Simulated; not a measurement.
# G0W0 on several functionals: Bi2Te2Se (R-3m)

How much of the starting functional survives in the G0W0 gap of Bi2Te2Se (R-3m)?

Method: G0W0 on several functionals, plane waves, PAW.

### Step 1. Set-up

Symmetry: R-3m, No. 166, trigonal system. Conventional cell: a = 4.307 Å, b = 4.307 Å, c = 29.995 Å, α = 90.00°, β = 90.00°, γ = 120.00°. Nearest to Bi lie 3 Te at 3.04 Å and 3 Se at 3.08 Å. Nearest to Te lie 3 Bi at 3.04 Å. Nearest to Se lie 6 Bi at 3.08 Å. Farther neighbours and most contacts between anions are not listed.

Geometry: measured lattice cell, ions relaxed with r2SCAN; the structure entry is the Materials Project's. The runs that relaxed it are not among those shown. Spin-orbit coupling is left out unless a step names it. The default PAW set here is soft_2. Its files were made with PBE.

### Step 2. G0W0 on r2SCAN

Now the one-shot GW correction: screening in the RPA, then the self-energy of the levels asked for.

This step: G0W0 on r2SCAN, plane waves, PAW.

File input.yaml:

```yaml
crystal:
  lattice:
    - [2.15335, 1.243237, 9.998467]
    - [-2.15335, 1.243237, 9.998467]
    - [0.0, -2.486474, 9.998467]
  atoms:
    - { symbol: Bi, position: [0.6058320132, 0.6058320132, 0.6058320132] }
    - { symbol: Bi, position: [0.3941679868, 0.3941679868, 0.3941679868] }
    - { symbol: Te, position: [0.2144078156, 0.2144078156, 0.2144078156] }
    - { symbol: Te, position: [0.7855921844, 0.7855921844, 0.7855921844] }
    - { symbol: Se, position: [0.0, 0.0, 0.0] }
kpoints:
  mp_grid: { grid: [4, 4, 4] }
hamiltonian:
  xc: r2scan
scf:
  occupations: { method: fixed }
gw:
  n_empty_bands: 443
  ecut_chi: 114
  qp_bands: [v2, c2]
  qp_kpoints: band_edges
  screening: { model: contour_deformation }
```

On the command line:

```console
dft run input.yaml --threads 3 --pin off --max-ram 92160MiB --backend cuda --events-out ev --progress --plain --runs-dir out --devices 1 --max-vram 13GiB  # rebuilt from the run's record
```

Numbers of over 12 decimals in the logs are rounded to 6 here.

The program printed:

```text
GPUs: using 1 of 1 available (devices: 1).
Engine: dft, x86_64-unknown-linux-gnu
Pseudopotentials: kind: paw
Pseudopotential: Bi, paw, valence charge 15, recommended cutoff 500 eV (meta_gga), Bi.paw
Pseudopotential: Te, paw, valence charge 16, recommended cutoff 500 eV (meta_gga), Te.paw
Pseudopotential: Se, paw, valence charge 16, recommended cutoff 500 eV (meta_gga), Se.paw
Functional definition: r2SCAN
  parameter k0 = 0.174
  parameter k1 = 0.065
  parameter a1 = 4.9479
  exchange = r2scan_x(k0 = k0, k1 = k1, a1 = a1)
  correlation = r2scan_c
device memory: the entry about to start is reckoned to put 4.5 GiB on a device that reports 55.7 GiB free (of which the cap on the GPU budget leaves the run 13.0 GiB)
GPU FFT provider: cuFFT
GPU libraries: cuBLAS 13.8.2, cuFFT 12.4.0, cuSOLVER 12.3.4
Crystal: 5 atoms, lattice volume = 160.603 Å³
Basis set: ecut = 500 eV, 4087 PW (Γ), exchange–correlation on 320×320×320 points (64 copies of the dense FFT grid, shifted against one another)
Bands: 47, of which v1, the nominal top of the filled ones, is band 39 counted from 1 (38 counted from 0)
Symmetry: 12 space group operations
Space group: R-3m (ITA 166), of the structure as read, at distance tolerance 5.4e-5 Å
k-points: 13 of 64
Non-local potential: Bi, projectors of the file, l = 0: 2, l = 1: 2, l = 2: 2, l = 3: 2
Non-local potential: Te, projectors of the file, l = 0: 2, l = 1: 2, l = 2: 2, l = 3: 2
Non-local potential: Se, projectors of the file, l = 0: 2, l = 1: 2, l = 2: 3, l = 3: 1
PAW form: soft (Blöchl's): semilocal exchange-correlation on the pseudo side does not see the compensation charge
PAW frozen core: Bi, regenerated for the run's functional (the file was generated under x = pbe(κ = 0.804, μ = 0.219515), c = pbe(β = 0.066725))
PAW frozen core: Te, regenerated for the run's functional (the file was generated under x = pbe(κ = 0.804, μ = 0.219515), c = pbe(β = 0.066725))
PAW frozen core: Se, regenerated for the run's functional (the file was generated under x = pbe(κ = 0.804, μ = 0.219515), c = pbe(β = 0.066725))
PAW one-centre angular grid: Bi, 590 points (default); XC on 160 Gauss nodes
PAW one-centre angular grid: Te, 590 points (default); XC on 160 Gauss nodes
PAW one-centre angular grid: Se, 590 points (default); XC on 160 Gauss nodes
Initial density: superposition of atomic densities (neutral atoms: chi_scale 0, normalization atom), corrected by the library's trained network
Initial wavefunctions: pseudopotential atomic-orbital guess
GPU buffer pool allocated for 512000 grid points (all kernels)
GPU transforms: local potential: pruned to the plane-wave sphere, on 75×75×75; band sums: pruned to the plane-wave sphere, on 80×80×80
Functional: x = r2scan, c = r2scan; τ floored in thin density (d = 2e-4 eV/Å³)
SCF iter   1: F=—  HF=-44291.528452 eV  |F-HF|=—  |Δ(HF+E_count)|=         —  Δρ=3.79e-3  dr2=3.50e-2  dr2_τ=8.09e-3  ethr=1.77e-3  ⟨swp⟩=4.9  Hψ=2123  notcnv=0  defer=68
preconditioner: auto → Resta (q_TF=auto, 2.419 Å⁻¹)  ε∞=3.8  [insulator: Δε(μ)=0.327 eV  Ē_g=9.265 eV  n_scr=42 (ndim 8)  ℏωp=15.5 eV  f_vac=0.020  ε∞_Penn≈3.8]
SCF iter   2: F=—  HF=-44291.542288 eV  |F-HF|=—  |Δ(HF+E_count)|=   1.38e-2  Δρ=2.03e-3  dr2=9.15e-3  dr2_τ=2.58e-4  ethr=4.48e-5  ⟨swp⟩=2.8  Hψ=1270  notcnv=0  defer=75
SCF iter   3: F=—  HF=-44291.542663 eV  |F-HF|=—  |Δ(HF+E_count)|=   3.75e-4  Δρ=9.19e-4  dr2=2.15e-3  dr2_τ=5.63e-5  ethr=1.17e-5  ⟨swp⟩=3.0  Hψ=738  notcnv=0  defer=75
SCF iter   4: F=—  HF=-44291.542949 eV  |F-HF|=—  |Δ(HF+E_count)|=   2.86e-4  Δρ=3.02e-4  dr2=2.12e-4  dr2_τ=3.91e-6  ethr=2.76e-6  ⟨swp⟩=2.5  Hψ=907  notcnv=0  defer=75
SCF iter   5: F=—  HF=-44291.542991 eV  |F-HF|=—  |Δ(HF+E_count)|=   4.23e-5  Δρ=1.01e-4  dr2=2.01e-5  dr2_τ=3.24e-7  ethr=2.72e-7  ⟨swp⟩=2.0  Hψ=1095  notcnv=0  defer=61
SCF iter   6: F=—  HF=-44291.542996 eV  |F-HF|=—  |Δ(HF+E_count)|=   4.79e-6  Δρ=2.33e-5  dr2=9.88e-7  dr2_τ=3.14e-8  ethr=2.58e-8  ⟨swp⟩=2.0  Hψ=1095  notcnv=0  defer=32
SCF iter   7: F=-44291.542996 eV  HF=-44291.542996 eV  |F-HF|=4.76e-8  |Δ(HF+E_count)|=   5.60e-7  Δρ=6.32e-6  dr2=9.20e-8  dr2_τ=4.22e-9  ethr=1.28e-10  ⟨swp⟩=10.4  Hψ=3267  notcnv=0
SCF 1 converged in 7 iterations: F = -44291.542996 eV  dr2 = 9.20e-8
  greatest PAW one-centre occupation: 1.000 electrons in one spin orbital (limit 2), on the Se atom at site 4 (counted from 0), in its partial waves of l = 2
device memory: the entry about to start is reckoned to put 5.1 GiB (of the 5.1 GiB reckoned in all, the device holds 0.1 GiB already) on a device that reports 54.6 GiB free (of which the cap on the GPU budget leaves the run 13.0 GiB)
NSCF: frozen V_eff on 13 k-points
the band table was solved once the SCF had ended and its energy, with any forces and stress, was formed, with the checks that follow a solve (2679 applications of the Hamiltonian). They found nothing against the state; the energy, forces and stress were not computed again (output.eigenvalues in the input reference)
device memory: the entry about to start is reckoned to put 3.9 GiB on a device that reports 47.8 GiB free (of which the cap on the GPU budget leaves the run 13.0 GiB)
NSCF: frozen V_eff on 13 k-points
G₀W₀ screening: q 1/13
[... further progress lines ...]
device memory: the entry about to start is reckoned to put 0.9 GiB on a device that reports 47.0 GiB free (of which the cap on the GPU budget leaves the run 13.0 GiB)
NSCF: frozen V_eff on 1 k-points
device memory: the entry about to start is reckoned to put 0.9 GiB on a device that reports 47.0 GiB free (of which the cap on the GPU budget leaves the run 13.0 GiB)
NSCF: frozen V_eff on 1 k-points
device memory: the entry about to start is reckoned to put 0.9 GiB on a device that reports 46.9 GiB free (of which the cap on the GPU budget leaves the run 13.0 GiB)
NSCF: frozen V_eff on 1 k-points
SCF converged after 7 iterations
Free energy (F): -44291.542996 eV
Harris-Foulkes:  -44291.542996 eV  (|F-HF|=4.76e-8)
Internal energy: -44291.542996 eV  (E = F + TS)
E sigma→0 (E₀):  -44291.542996 eV
Fermi energy:    9.056196 eV
--- Per-component energies (eV) ---
  E_band       = -1168.770568
  E_kinetic    = 1080.146674
  E_local      = -8332.325905  (includes V_loc(G=0)·N_el)
  E_nonlocal   = -90.313760
  E_hartree    = 3971.711327
  E_xc         = -611.791217
  E_vxc        = -643.427225  (∫ρ·V_xc dr)
  E_paw        = -32674.206444  (= ΣΔE_a)
  E_vpaw       = -1166.509282  (= ΣTr[D̂ρ^β])
  E_aug_tail   = -0.000834  (compensation charges beyond the density's cutoff)
  E_vtau       = 40.241579  (kinetic-family band-sum trace: ∫τ·v_τ [+ j·A + Jᵃ·Aᵃ] dr)
  E_ewald      = -7635.318872
  E_core_change = 0.556035  (= ΣΔE_core)
  E_smearing   = -0.000000  (= −TS)
  E_closure    = -0.000000  (closes the sum)
  Σ components = -44291.542996   (vs F -44291.542996, Δ=0.00e0)
--- Band table (eV; the first three rows and the last of 13) ---
  k-point 0: bands = [... 35 lower, 7.4552, 7.9951, 7.9951, 9.0562, 9.4080, 10.0919, 10.0919, 11.2292, ... 4 higher]
  k-point 1: bands = [... 35 lower, 7.0907, 7.8216, 7.9565, 8.4017, 10.2213, 10.9849, 11.1756, 11.7870, ... 4 higher]
  k-point 2: bands = [... 35 lower, 6.2115, 6.7667, 7.8397, 8.4107, 10.0003, 10.6982, 12.1469, 12.2841, ... 4 higher]
  k-point 12: bands = [... 35 lower, 7.6566, 7.7320, 7.7320, 8.4636, 9.9502, 10.4382, 10.4382, 11.0935, ... 4 higher]
--- G₀W₀: contour deformation, 8 samples at zero and on the imaginary axis and 1 off it, 64 q-points, 443 empty bands' worth ---
  eigenvalues of the whole cell's RPA ε∞ on this k-mesh (on a slab, of 1 + 4πα/V) = 24.4232, 24.4232, 32.2429; static W/v taken at q = 0 is 0.044861
  gw.qp_kpoints: band_edges: 6 of 13 stored k-points solved, in 1 pass; an edge of the gap read off the rows below is read off those points alone
    valence top: of the k-points left out ik 12 came nearest to being solved in a further pass, in band 39 (counted from 1, as in the quasiparticle table): it holds the edge there only if its correction is more favourable than any solved in that band by at least 0.581 eV; those differ by 0.029 eV
    conduction bottom: of the k-points left out ik 12 came nearest to being solved in a further pass, in band 40 (counted from 1, as in the quasiparticle table): it holds the edge there only if its correction is more favourable than any solved in that band by at least 0.542 eV; those differ by 0.086 eV
    ik  band        ε_KS         Σx   Σc(E_QP)       V_xc       Z   E_QP_lin       E_QP  E_QP is
     0    38      7.9951   -15.8505     1.2165   -14.4162  0.7525     7.7765     7.7773  root
     0    39      9.0562   -15.0736     0.1550   -14.7309  0.7693     8.8686     8.8685  root
     0    40      9.4080    -9.8323    -2.9011   -12.6326  0.7871     9.3073     9.3073  root
     0    41     10.0919    -9.9265    -3.0946   -13.0424  0.7748    10.1132    10.1132  root
     2    38      7.8397   -16.1005     1.3639   -14.5422  0.7493     7.6448     7.6453  root
     2    39      8.4107   -15.4337     0.6971   -14.5394  0.7633     8.2133     8.2135  root
     2    40     10.0003    -9.5354    -3.1306   -12.6007  0.7849     9.9350     9.9350  root
     2    41     10.6982    -9.8222    -3.2294   -13.0706  0.7730    10.7172    10.7172  root
     4    38      7.9367   -15.4779     0.9673   -14.3209  0.7528     7.7463     7.7470  root
     4    39      8.0840   -15.7342     1.0789   -14.4771  0.7509     7.9052     7.9058  root
     4    40     10.8304    -9.9207    -3.2766   -13.1829  0.7707    10.8160    10.8160  root
     4    41     11.0816   -10.2273    -3.4262   -13.6596  0.7642    11.0876    11.0877  root
     6    38      7.3424   -15.9525     1.6835   -14.0843  0.7274     7.1565     7.1578  root
     6    39      7.9865   -15.6756     1.0094   -14.4702  0.7577     7.7901     7.7905  root
     6    40     10.5248    -9.1806    -3.1768   -12.2914  0.7832    10.4588    10.4588  root
     6    41     10.8557    -9.2830    -3.4850   -12.7172  0.7557    10.8054    10.8050  root
     7    38      7.8984   -15.7916     1.2537   -14.3218  0.7497     7.6813     7.6823  root
     7    39      8.7203   -14.4068     0.0911   -14.1112  0.7673     8.5155     8.5159  root
     7    40      9.7321   -10.4832    -2.8081   -13.2160  0.7733     9.6567     9.6567  root
     7    41     10.2425   -10.0110    -3.1534   -13.1878  0.7701    10.2659    10.2659  root
     8    38      7.9807   -16.0960     1.2954   -14.6114  0.7510     7.7912     7.7915  root
     8    39      8.7176   -15.6849     0.6062   -14.9031  0.7652     8.5418     8.5420  root
     8    40      9.9646    -9.8113    -3.1225   -12.8793  0.7829     9.9101     9.9101  root
     8    41     10.6731   -10.0594    -3.2584   -13.3516  0.7705    10.7069    10.7068  root
```

The job ended after 72 s (1 × NVIDIA H100 80GB HBM3 (shared by 6 runs) with 3 threads of AMD EPYC 7R13 (Zen 3), shared host; peak memory 3.4 GiB; 2.2 min of CPU time).

This step gave:

| Quantity | Value |
| --- | --- |
| bands summed | 482 |
| RPA ε∞ on this mesh (eigenvalues) | 24.42, 24.42, 32.24 |
| plane waves in the screening matrix | 449 |
| q-points in the mesh | 64 |
| G0W0 gap on the mesh | 0.4387 eV |
| k of the valence top | 0, 0, 0 |
| k of the conduction bottom | 0, 0, 0 |
| starting gap on the mesh | 0.3518 eV |
| Z at the valence top | 0.7693 |
| Z at the conduction bottom | 0.7871 |
| least direct G0W0 gap on the computed points | 0.4387 eV |

The gap on the mesh goes from 0.35 eV to 0.44 eV, a correction of +0.09 eV. Between the two edge states, bare exchange in place of the xc potential would open the gap by 3.14 eV, and correlation takes back 3.06 eV.

(Part 1 of 2 ends here.)

[Paths, hosts, dates, memory and timing lines, banners, echoed tables and standing remarks are left out of the program output.]

[Logs are printed without paths, hosts, clocks, repeated set-up lines and the standing remarks that a program may print on its own settings, such as how far it seeks lower states.]

[Runs of the session that timed out or met a known fault of the program may be left out.]

[Cells called generated may have been cut or substituted from an entry of the Crystallography Open Database or the Materials Project.]

[Hosts, paths, dates, database ids (printed as entryN), source tags and the programs' standing remarks are cut or masked in the printed files.]
